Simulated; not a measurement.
# Magnetic state of EuH2 from several starts

Wanted: the moments of EuH2 and the energy of each order that was tried.

Method: PBEsol with U = 6 eV on Eu f; plane-wave spin-polarised DFT, collinear, default PAW files, self-consistent single point.

### Step 1. Set-up

Symmetry: P6_3/mmc, No. 194, hexagonal system. The conventional cell has a = 4.001 Å, b = 4.001 Å, c = 5.483 Å, α = 90.00°, β = 90.00°, γ = 120.00°. Nearest to Eu lie 11 H at 2.31 to 2.74 Å. Nearest to H lie 5 Eu at 2.31 to 2.74 Å and 6 H at 2.69 Å. Nearest to H lie 8 H at 2.69 to 2.74 Å and 6 Eu at 2.69 Å. Farther neighbours are not listed.

As a file:

```cif
data_structure
_symmetry_space_group_name_H-M 'P6_3/mmc'
_symmetry_Int_Tables_number 194
_cell_length_a 4.0006
_cell_length_b 4.0006
_cell_length_c 5.4827
_cell_angle_alpha 90.000
_cell_angle_beta 90.000
_cell_angle_gamma 120.000
_cell_volume 75.99
loop_
_atom_site_label
_atom_site_type_symbol
_atom_site_symmetry_multiplicity
_atom_site_Wyckoff_symbol
_atom_site_fract_x
_atom_site_fract_y
_atom_site_fract_z
_atom_site_occupancy
Eu1 Eu 2 c 0.33333 0.66667 0.25000 1
H1 H 2 d 0.66667 0.33333 0.25000 1
H2 H 2 a 0.00000 0.00000 0.00000 1
```

### Step 2. Start 1: ferro ++

The density is converged from the given moments; the state reached depends on that start.

All moments start parallel, the simplest order.

File input.yaml:

```yaml
crystal:
  lattice:
    - [4.0006060702, 0.0, 0.0]
    - [-2.0003030351, 3.4646264873, 0.0]
    - [0.0, 0.0, 5.48267556]
  atoms:
    - { symbol: Eu, position: [0.33333333, 0.66666667, 0.25], spin: 7.0 }
    - { symbol: Eu, position: [0.66666667, 0.33333333, 0.75], spin: 7.0 }
    - { symbol: H, position: [0.66666667, 0.33333333, 0.25] }
    - { symbol: H, position: [0.33333333, 0.66666667, 0.75] }
    - { symbol: H, position: [0.0, 0.0, 0.0] }
    - { symbol: H, position: [0.0, 0.0, 0.5] }
magnetization:
  spin_polarized: true
kpoints:
  mp_grid: { grid: [12, 12, 8] }
hamiltonian:
  xc: pbesol
  hubbard:
    sites: [{ species: Eu, l: f, u_eff: 6.0 }]
    projectors: ortho-atomic
scf:
  occupations: { method: fermi_dirac, width: 0.1 }
checkpoint:
  write: ground.run
  compress: false
  write_wavefunctions: false
  write_every: 100000
```

Started as:

```
$ dft run input.yaml --threads 4 --pin off --max-ram 8192MiB --backend cpu --events-out ev --progress --plain --runs-dir out
```

Numbers of over 12 decimals in the logs are rounded to 6 here.

Output:

```text
Engine: dft, aarch64-unknown-linux-gnu
Pseudopotentials: kind: paw
Pseudopotential: Eu, paw, valence charge 17, recommended cutoff 420 eV (normal), Eu.paw
Pseudopotential: H, paw, valence charge 1, recommended cutoff 420 eV (normal), H.paw
Functional definition: PBEsol
  exchange = pbesol_x
  correlation = pbesol_c
Crystal: 6 atoms, lattice volume = 75.993 Å³
Basis set: ecut = 420 eV, 1519 PW (Γ)
Bands: 37, of which v1, the nominal top of the filled ones, is band 19 counted from 1 (18 counted from 0)
Symmetry: 24 space group operations
Space group: P63/mmc (ITA 194), of the structure as read, at distance tolerance 4.2e-5 Å
Magnetic group: BNS 194.263 (UNI 1493), of the structure as read, at distance tolerance 4.2e-5 Å
k-points: 95 of 1152
Non-local potential: Eu, projectors of the file, l = 0: 3, l = 1: 2, l = 2: 2, l = 3: 3
Non-local potential: H, projectors of the file, l = 0: 2, l = 1: 1
PAW form: soft (Blöchl's): semilocal exchange-correlation on the pseudo side does not see the compensation charge
PAW frozen core: Eu, regenerated for the run's functional, and the local potential with it (the file was generated under x = pbe(κ = 0.804, μ = 0.219515), c = pbe(β = 0.066725))
PAW one-centre angular grid: Eu, 590 points (default); XC on 64 Gauss nodes
PAW one-centre angular grid: H, 110 points (default); XC on 64 Gauss nodes
Initial density: superposition of atomic densities (chi_scale 0.1, normalization cell)
Initial wavefunctions: pseudopotential atomic-orbital guess
Functional: x = pbesol(κ = 0.804, μ = 0.123457), c = pbesol(β = 0.046)
SCF iter   1: F=—  HF=-17391.664500 eV  |F-HF|=—  |Δ(HF+E_count)|=         —  Δρ=5.90e-2 (↑5.90e-2 ↓4.41e-2)  dr2=3.19e0  dr2_m=9.13e-1  M=13.958 μB ∫|m|=14.063 μB  β_m=0.30  ethr=3.10e-3  ⟨swp⟩=5.6  Hψ=28923  notcnv=0  defer=157
preconditioner: auto → Kerker (q_TF=auto, 2.431 Å⁻¹)  [metal: Δε(μ)=0.020 eV  Ē_g=14.845 eV  σ=0.100 eV  W_gap=0.05  n_scr=22 (ndim 8)  ℏωp=24.8 eV  f_vac=0.000  D(μ)=0.51/eV (n_scr^D=0)]
spin=Collinear: Kerker preconditioning applied to the charge; magnetization (m = ρ↑ − ρ↓) channel mixes plain (no charge-response kernel on spin).
SCF iter   2: F=—  HF=-17392.105367 eV  |F-HF|=—  |Δ(HF+E_count)|=   4.41e-1  Δρ=3.95e-2 (↑3.95e-2 ↓3.12e-2)  dr2=1.58e0  dr2_m=4.25e-1  M=13.984 μB ∫|m|=14.119 μB  β_m=0.55  ethr=3.10e-3  ⟨swp⟩=3.1  Hψ=14640  notcnv=0
SCF iter   3: F=—  HF=-17393.960837 eV  |F-HF|=—  |Δ(HF+E_count)|=    1.86e0  Δρ=2.02e-2 (↑2.02e-2 ↓8.04e-3)  dr2=3.93e-1  dr2_m=5.80e-2  M=14.000 μB ∫|m|=14.212 μB  β_m=0.62  ethr=3.10e-3  ⟨swp⟩=3.4  Hψ=14733  notcnv=0
SCF iter   4: F=—  HF=-17394.243175 eV  |F-HF|=—  |Δ(HF+E_count)|=   2.82e-1  Δρ=3.43e-3 (↑3.43e-3 ↓3.18e-3)  dr2=2.24e-2  dr2_m=2.13e-3  M=14.000 μB ∫|m|=14.235 μB  β_m=0.72  ethr=1.03e-3  ⟨swp⟩=3.0  Hψ=16499  notcnv=0
SCF iter   5: F=—  HF=-17394.248356 eV  |F-HF|=—  |Δ(HF+E_count)|=   5.18e-3  Δρ=1.77e-3 (↑1.77e-3 ↓1.19e-3)  dr2=3.24e-3  dr2_m=5.11e-4  M=14.000 μB ∫|m|=14.227 μB  β_m=0.86  ethr=5.88e-5  ⟨swp⟩=2.2  Hψ=11830  notcnv=0
SCF iter   6: F=—  HF=-17394.257619 eV  |F-HF|=—  |Δ(HF+E_count)|=   9.26e-3  Δρ=1.45e-3 (↑1.45e-3 ↓2.67e-4)  dr2=1.22e-3  dr2_m=3.51e-4  M=14.000 μB ∫|m|=14.228 μB  β_m=0.91  ethr=8.54e-6  ⟨swp⟩=2.4  Hψ=12731  notcnv=0
SCF iter   7: F=—  HF=-17394.258166 eV  |F-HF|=—  |Δ(HF+E_count)|=   5.47e-4  Δρ=1.79e-4 (↑1.79e-4 ↓7.94e-5)  dr2=3.28e-5  dr2_m=5.71e-6  M=14.000 μB ∫|m|=14.230 μB  β_m=0.96  ethr=3.21e-6  ⟨swp⟩=2.0  Hψ=12648  notcnv=0
SCF iter   8: F=—  HF=-17394.258204 eV  |F-HF|=—  |Δ(HF+E_count)|=   3.77e-5  Δρ=3.42e-5 (↑3.42e-5 ↓1.53e-5)  dr2=1.20e-6  dr2_m=1.72e-7  M=14.000 μB ∫|m|=14.231 μB  β_m=0.98  ethr=8.62e-8  ⟨swp⟩=2.0  Hψ=10564  notcnv=0
Initial density: handed on by an earlier stage of this run
iter 1 solved again at ethr=4.19e-9 eV; its pass at ethr=2.63e-6 eV (dr2=1.59e-6 eV) is discarded
SCF iter   1: F=—  HF=-17394.258278 eV  |F-HF|=—  |Δ(HF+E_count)|=         —  Δρ=2.81e-4 (↑2.81e-4 ↓1.51e-5)  dr2=5.00e-5  dr2_m=1.41e-5  M=14.000 μB ∫|m|=14.231 μB  ethr=4.19e-9  ⟨swp⟩=2.7  Hψ=52902  notcnv=0
iteration 1: the SCF starts in the orbital order of the open f shells that the search before it chose, by its bands or by converging an SCF in each of two, with that order's moments; no other order was found more than 0.2 meV higher (one found slightly lower counts as degenerate)
preconditioner: auto → Kerker (q_TF=auto, 2.431 Å⁻¹)  [metal: Δε(μ)=0.202 eV  Ē_g=14.447 eV  σ=0.100 eV  W_gap=0.47  n_scr=22 (ndim 8)  ℏωp=24.8 eV  f_vac=0.000  D(μ)=0.14/eV (n_scr^D=0)]
spin=Collinear: Kerker preconditioning applied to the charge; magnetization (m = ρ↑ − ρ↓) channel mixes plain (no charge-response kernel on spin).
SCF iter   2: F=—  HF=-17394.258326 eV  |F-HF|=—  |Δ(HF+E_count)|=   4.80e-5  Δρ=3.56e-4 (↑3.56e-4 ↓8.62e-5)  dr2=1.28e-4  dr2_m=1.48e-5  M=14.000 μB ∫|m|=14.231 μB  β_m=0.30  ethr=4.19e-9  ⟨swp⟩=3.0  Hψ=15483  notcnv=0
SCF iter   3: F=—  HF=-17394.258279 eV  |F-HF|=—  |Δ(HF+E_count)|=   4.63e-5  Δρ=8.22e-5 (↑8.22e-5 ↓5.50e-5)  dr2=1.66e-5  dr2_m=2.03e-7  M=14.000 μB ∫|m|=14.231 μB  β_m=0.34  ethr=4.19e-9  ⟨swp⟩=2.5  Hψ=11999  notcnv=0
SCF iter   4: F=—  HF=-17394.258275 eV  |F-HF|=—  |Δ(HF+E_count)|=   4.09e-6  Δρ=3.38e-5 (↑2.21e-5 ↓3.38e-5)  dr2=2.55e-6  dr2_m=1.89e-7  M=14.000 μB ∫|m|=14.231 μB  β_m=0.67  ethr=4.19e-9  ⟨swp⟩=2.0  Hψ=10572  notcnv=0
SCF iter   5: F=—  HF=-17394.258274 eV  |F-HF|=—  |Δ(HF+E_count)|=   8.56e-7  Δρ=1.40e-5 (↑1.40e-5 ↓5.65e-6)  dr2=9.91e-8  dr2_m=3.63e-8  M=14.000 μB ∫|m|=14.231 μB  β_m=0.83  ethr=2.63e-10  ⟨swp⟩=3.4  Hψ=28083  notcnv=0
SCF iter   6: F=-17394.258274 eV  HF=-17394.258275 eV  |F-HF|=4.51e-10  |Δ(HF+E_count)|=   6.18e-8  Δρ=1.16e-6 (↑1.16e-6 ↓8.28e-7)  dr2=2.03e-9  dr2_m=1.58e-10  M=14.000 μB ∫|m|=14.231 μB  ethr=2.61e-10  ⟨swp⟩=3.5  Hψ=17699  notcnv=0
SCF 1 converged in 6 iterations: F = -17394.258274 eV  dr2 = 2.03e-9
  greatest PAW one-centre occupation: 1.000 electrons in one spin orbital (limit 2), on the Eu atom at site 1 (counted from 0), in its partial waves of l = 0
SCF converged after 14 iterations (8 of them in the search for the orbital order of the open f shells)
Magnetization: 13.9998 μB (25.9999 up, 12.0001 down)
Absolute magnetization: 14.2313 μB (∫|ρ↑−ρ↓|, with the PAW one-centre terms)
Spin contamination: 0.0258 ħ² per cell (⟨S²⟩ above its minimum at these occupations)
Per-site moments (μB) at R_I (Å): [(6.624077, 0.952772), (6.624077, 0.952772), (-0.011238, 0.952772), (-0.011238, 0.952772), (-0.015645, 1.107905), (-0.015645, 1.107905)]
Free energy (F): -17394.258274 eV
Harris-Foulkes:  -17394.258275 eV  (|F-HF|=4.51e-10)
Internal energy: -17394.253505 eV  (E = F + TS)
E sigma→0 (E₀):  -17394.255890 eV
Entropy (-TS):   -0.004770 eV (-0.795 meV/atom)
Fermi energy:    10.419863 eV
--- Per-component energies (eV) ---
  E_band       = -33.402383
  E_kinetic    = 755.801134
  E_local      = -3946.620207  (includes V_loc(G=0)·N_el)
  E_nonlocal   = 969.654180
  E_hartree    = 1569.086535
  E_xc         = -386.972097
  E_vxc        = -450.602057  (∫ρ·V_xc dr)
  E_hubbard    = 0.452916  (on-site DFT+U / exact-exchange correction)
  E_vhub       = -40.782471  (the Hubbard potential's part of the band-sum identity)
  E_paw        = -12583.190901  (= ΣΔE_a)
  E_vpaw       = -459.021628  (= ΣTr[D̂ρ^β])
  E_aug_tail   = -0.004561  (compensation charges beyond the density's cutoff)
  E_ewald      = -3773.634167
  E_core_change = 1.173662  (= ΣΔE_core)
  E_smearing   = -0.004770  (= −TS)
  E_closure    = 0.000000  (closes the sum)
  Σ components = -17394.258274   (vs F -17394.258274, Δ=0.00e0)
--- Band table (eV; the first three rows and the last of 190) ---
  k-point 0 ↑: bands = [... 15 lower, 8.4834, 8.4834, 8.5464, 8.5464, 8.5706, 8.5706, 8.6202, 8.6941, ... 14 higher]
  k-point 1 ↑: bands = [... 15 lower, 8.5032, 8.5032, 8.5233, 8.5233, 8.6007, 8.6166, 8.6166, 8.6951, ... 14 higher]
  k-point 2 ↑: bands = [... 15 lower, 8.4603, 8.4603, 8.5739, 8.5739, 8.5739, 8.6614, 8.6614, 8.6978, ... 14 higher]
  k-point 94 ↓: bands = [... 15 lower, 14.6703, 15.2758, 15.2758, 18.0781, 18.0781, 18.6051, 18.6051, 18.9799, ... 14 higher]
Occupation matrices written to <dir>
```

Elapsed: 24 s, on 4 threads of Arm Neoverse V1, shared host; peak memory 0.78 GiB; 88 s of CPU time.

Reading the cycles: dr2 is the Hartree energy of the density residual (eV), the measure of convergence; HF is the Harris–Foulkes estimate of the energy, which meets the free energy F at convergence.

Site moment by atom:

| atom | site moment (μB) |
| --- | --- |
| Eu1 | 6.62 |
| Eu2 | 6.62 |
| H3 | -0.01 |
| H4 | -0.01 |
| H5 | -0.02 |
| H6 | -0.02 |

The run ends ferromagnetic, with moments up to 6.62 μB.

### Step 3. Start 2: antiferro +−

Now an order with opposed moments, at the same cutoff and smearing.

Changes to input.yaml since step 2:

```diff
@@ -7,3 +7,3 @@
     - { symbol: Eu, position: [0.33333333, 0.66666667, 0.25], spin: 7.0 }
-    - { symbol: Eu, position: [0.66666667, 0.33333333, 0.75], spin: 7.0 }
+    - { symbol: Eu, position: [0.66666667, 0.33333333, 0.75], spin: -7.0 }
     - { symbol: H, position: [0.66666667, 0.33333333, 0.25] }
@@ -28 +28,6 @@
   write_every: 100000
+output:
+  write_density: true
+  write_potential: true
+  elf: true
+  volumetric_format: npy
```

Output:

```text
[...]
Crystal: 6 atoms, lattice volume = 75.993 Å³
Basis set: ecut = 420 eV, 1519 PW (Γ)
Bands: 37, of which v1, the nominal top of the filled ones, is band 19 counted from 1 (18 counted from 0)
Symmetry: 12 space group operations
[...]
k-points: 95 of 1152 (time reversal used)
[...]
Starting magnetic order: antiferromagnet; an inversion exchanges its spin sublattices: spin-degenerate at every k-point
[...]
SCF iter   1: F=—  HF=-17391.561513 eV  |F-HF|=—  |Δ(HF+E_count)|=         —  Δρ=5.25e-2 (↑5.25e-2 ↓5.25e-2)  dr2=3.24e0  dr2_m=9.22e-1  M=0.000 μB ∫|m|=13.701 μB  β_m=0.30  ethr=3.10e-3  ⟨swp⟩=5.0  Hψ=28171  notcnv=0  defer=309
[...]
SCF iter   6: F=-17394.211395 eV  HF=-17394.211395 eV  |F-HF|=4.42e-9  |Δ(HF+E_count)|=   9.07e-8  Δρ=1.67e-6 (↑1.67e-6 ↓1.59e-6)  dr2=7.92e-9  dr2_m=4.82e-10  M=-0.000 μB ∫|m|=14.034 μB  ethr=2.63e-10  ⟨swp⟩=4.9  Hψ=24441  notcnv=0
SCF 1 converged in 6 iterations: F = -17394.211395 eV  dr2 = 7.92e-9
[...]
SCF converged after 13 iterations (7 of them in the search for the orbital order of the open f shells)
Magnetization: -0.0000 μB (19.0000 up, 19.0000 down)
Absolute magnetization: 14.0339 μB (∫|ρ↑−ρ↓|, with the PAW one-centre terms)
[...]
Per-site moments (μB) at R_I (Å): [(6.622944, 0.952772), (-6.622953, 0.952772), (0.00628048, 0.952772), (-0.00627953, 0.952772), (7.369746162913639e-7, 1.107905), (7.369746161864575e-7, 1.107905)]
Free energy (F): -17394.211395 eV
[...]
Internal energy: -17394.209015 eV  (E = F + TS)
E sigma→0 (E₀):  -17394.210205 eV
Entropy (-TS):   -0.002381 eV (-0.397 meV/atom)
Fermi energy:    10.427535 eV
[...]
--- Band table (eV; the first three rows and the last of 190) ---
  k-point 0 ↑: bands = [... 15 lower, 8.5914, 8.7710, 8.9489, 10.3756, 12.1922, 12.1922, 13.5530, 13.5530, ... 14 higher]
  k-point 1 ↑: bands = [... 15 lower, 8.5955, 8.7710, 9.0032, 10.3809, 12.0987, 12.0987, 13.2632, 13.2632, ... 14 higher]
  k-point 2 ↑: bands = [... 15 lower, 8.6026, 8.7711, 9.1628, 10.3410, 11.9607, 11.9607, 12.8412, 12.8412, ... 14 higher]
  k-point 94 ↓: bands = [... 15 lower, 8.6888, 8.7219, 8.7484, 8.7962, 10.5534, 10.5724, 14.1680, 14.3388, ... 14 higher]
Occupation matrices written to <dir>
```

It took 35 s on 4 threads; peak memory 0.85 GiB; 2.3 min of CPU time.

Site moment by atom:

| atom | site moment (μB) |
| --- | --- |
| Eu1 | 6.62 |
| Eu2 | -6.62 |
| H3 | 0.01 |
| H4 | -0.01 |
| H5 | 0.00 |
| H6 | 0.00 |

The run ends antiferromagnetic, with moments up to 6.62 μB, 7.81 meV an atom above the first run in free energy.

Spin density in the ac plane at fractional y = 0.333, with atoms of Eu and H within 0.2 Å of it.

Ten even steps from '_' (-15 e/Å³) to '@' (0 e/Å³), each cell a mean:
```
@@@@@@@@@@@@@@@@@@@@@@@@@@@@
@@@@@@@@@@@@@@@@@@@@@@@@@@@@
@@@@@@@@@@@@@@@@%%##%%@@@@@@
@@@@@@@@@@@@@@@@**--++%%@@@@
@@@@@@@@@@@@@@%%==__::##@@@@
@@@@@@@@@@@@@@@@**==++%%@@@@
@@@@@@@@@@@@@@@@@@%%%%@@@@@@
@@@@@@@@@@@@@@@@@@@@@@@@@@@@
@@@@@@@@@@@@@@@@@@@@@@@@@@@@
@@@@@@@@@@@@@@@@@@@@@@@@@@@@
@@@@@@@@@@@@@@@@@@@@@@@@@@@@
@@@@@@@@@@@@@@@@@@@@@@@@@@@@
@@@@@@@@@@@@@@@@@@@@@@@@@@@@
@@@@@@@@@@@@@@@@@@@@@@@@@@@@
@@@@@@@@@@@@@@@@@@@@@@@@@@@@
@@@@@@@@@@@@@@@@@@@@@@@@@@@@
@@@@@@@@@@@@@@@@@@@@@@@@@@@@
@@@@@@@@@@@@@@@@@@@@@@@@@@@@
@@@@@@@@@@@@@@@@@@@@@@@@@@@@
```
Columns run along a (4.0 Å), rows up along c (5.5 Å). Atoms in or near the plane, at fractional coordinates: Eu at (0.67, 0.75), H at (0.67, 0.25).

Valence density in the ac plane at fractional y = 0.333, with atoms of Eu and H within 0.2 Å of it. It is the smooth field of the valence electrons, not physical close to the nuclei.

Ten steps, logarithmic in the rise over the least value, from '_' (0 e/Å³) to '@' (14 e/Å³), each cell a mean:
```
______________..::::::::____
____________..--==++====::__
__________..--++######**==::
__________..==**%%@@%%##++::
__________::==##@@@@@@%%++--
__________..==**%%@@%%##++::
__________..--++**####++--..
____________..--==++==--::__
______________..::::::..____
____________________________
____________________________
____....________........____
__........____..::----::..__
....::::......::--++==::..__
....::::..__..::--====::..__
__........____..::--::....__
____..__________........____
____________________________
____________________________
```
Columns run along a (4.0 Å), rows up along c (5.5 Å). Atoms in or near the plane, at fractional coordinates: Eu at (0.67, 0.75), H at (0.67, 0.25).

ELF in the ac plane at fractional y = 0.333, with atoms of Eu and H within 0.2 Å of it. It is the smooth field of the valence electrons, not physical close to the nuclei.

Ten even steps from '_' (0.42 × 1e-1) to '@' (9.97 × 1e-1), each cell a mean:
```
__......______..------::____
____....____::==**##**++::__
____..____..==##########++::
____..____..**##++::==##**--
____..____::**##--__::**##==
____..____..**##++--++##**--
____..______==**########++..
____....____..==******++::__
__......______..::::::..____
__......____________________
______________..------::____
____________..++%%@@%%##::__
__......____::##@@@@@@@@--__
__::--::..__--%%@@@@@@@@==__
__::::::..__--%%@@@@@@@@==__
__......____::##@@@@@@@@--__
____________..==%%%%%%**::__
______________..::::::..____
__......____________________
```
Columns run along a (4.0 Å), rows up along c (5.5 Å). Atoms in or near the plane, at fractional coordinates: Eu at (0.67, 0.75), H at (0.67, 0.25).

### Step 4. Order 3, typed as antiferro q=(0,0,1/2) +−+−

Wavevectors q are in fractions of the reciprocal vectors of the first cell as typed.

This order needs a doubled cell of 12 atoms.

input.yaml, the sections that differ from step 3:

```yaml
crystal:
  lattice:
    - [4.0006060702, 0.0, 0.0]
    - [-2.0003030351, 3.4646264873, 0.0]
    - [0.0, 0.0, 10.96535112]
  atoms:
    - { symbol: Eu, position: [0.33333333, 0.66666667, 0.125], spin: 7.0 }
    - { symbol: Eu, position: [0.33333333, 0.66666667, 0.625], spin: -7.0 }
    - { symbol: Eu, position: [0.66666667, 0.33333333, 0.375], spin: 7.0 }
    - { symbol: Eu, position: [0.66666667, 0.33333333, 0.875], spin: -7.0 }
    - { symbol: H, position: [0.66666667, 0.33333333, 0.125] }
    - { symbol: H, position: [0.66666667, 0.33333333, 0.625] }
    - { symbol: H, position: [0.33333333, 0.66666667, 0.375] }
    - { symbol: H, position: [0.33333333, 0.66666667, 0.875] }
    - { symbol: H, position: [0.0, 0.0, 0.0] }
    - { symbol: H, position: [0.0, 0.0, 0.5] }
    - { symbol: H, position: [0.0, 0.0, 0.25] }
    - { symbol: H, position: [0.0, 0.0, 0.75] }
kpoints:
  mp_grid: { grid: [12, 12, 4] }
# magnetization, hamiltonian, scf, checkpoint: as in step 3
# output: removed
```

Output:

```text
[...]
Crystal: 12 atoms, lattice volume = 151.986 Å³
Basis set: ecut = 420 eV, 3049 PW (Γ)
Bands: 70, of which v1, the nominal top of the filled ones, is band 38 counted from 1 (37 counted from 0)
Symmetry: 12 space group operations
[...]
k-points: 69 of 576
[...]
k-point 1 ↑: bands = [... 34 lower, 8.8168, 9.3195, 9.9539, 10.6031, 11.8553, 11.8553, 12.0573, 12.0573, ... 28 higher]
  k-point 2 ↑: bands = [... 34 lower, 8.8999, 9.1755, 10.0564, 10.6442, 11.8384, 11.8384, 12.0248, 12.0248, ... 28 higher]
  k-point 68 ↓: bands = [... 34 lower, 8.6740, 8.6740, 8.7456, 8.7704, 11.2032, 11.2032, 11.6061, 11.6061, ... 28 higher]
Occupation matrices written to <dir>
[key lines of the parts left out:]
SCF converged after 15 iterations (8 of them in the search for the orbital order of the open f shells)
Magnetization: -0.0000 μB (38.0000 up, 38.0000 down)
Free energy (F): -34788.466710 eV
Fermi energy:    10.487761 eV
```

Wall time 97 s (4 threads); peak memory 1.5 GiB.

Site moment by atom:

| atom | site moment (μB) |
| --- | --- |
| Eu1 | 6.62 |
| Eu2 | -6.62 |
| Eu3 | 6.62 |
| Eu4 | -6.62 |
| H5 | 0.00 |
| H6 | 0.00 |
| H7 | 0.00 |
| H8 | 0.00 |
| H9 | 0.00 |
| H10 | 0.00 |
| H11 | -0.01 |
| H12 | 0.01 |

The run ends antiferromagnetic, with moments up to 6.62 μB, 4.15 meV an atom above the first run in free energy.

(Part 1 of 2 ends here.)

[Logs and program files are shortened in this print: banners, set-up blocks, solver, clock and traceback lines can be left out without a mark of their own.]

[Logs are printed without paths, hosts, clocks, repeated set-up lines and the standing remarks that a program may print on its own settings, such as how far it seeks lower states.]

[Hosts, paths, dates, database ids (printed as entryN), source tags and the programs' standing remarks are cut or masked in the printed files.]

[Where a cell is said to come from a database of computed structures, the database is the Materials Project.]
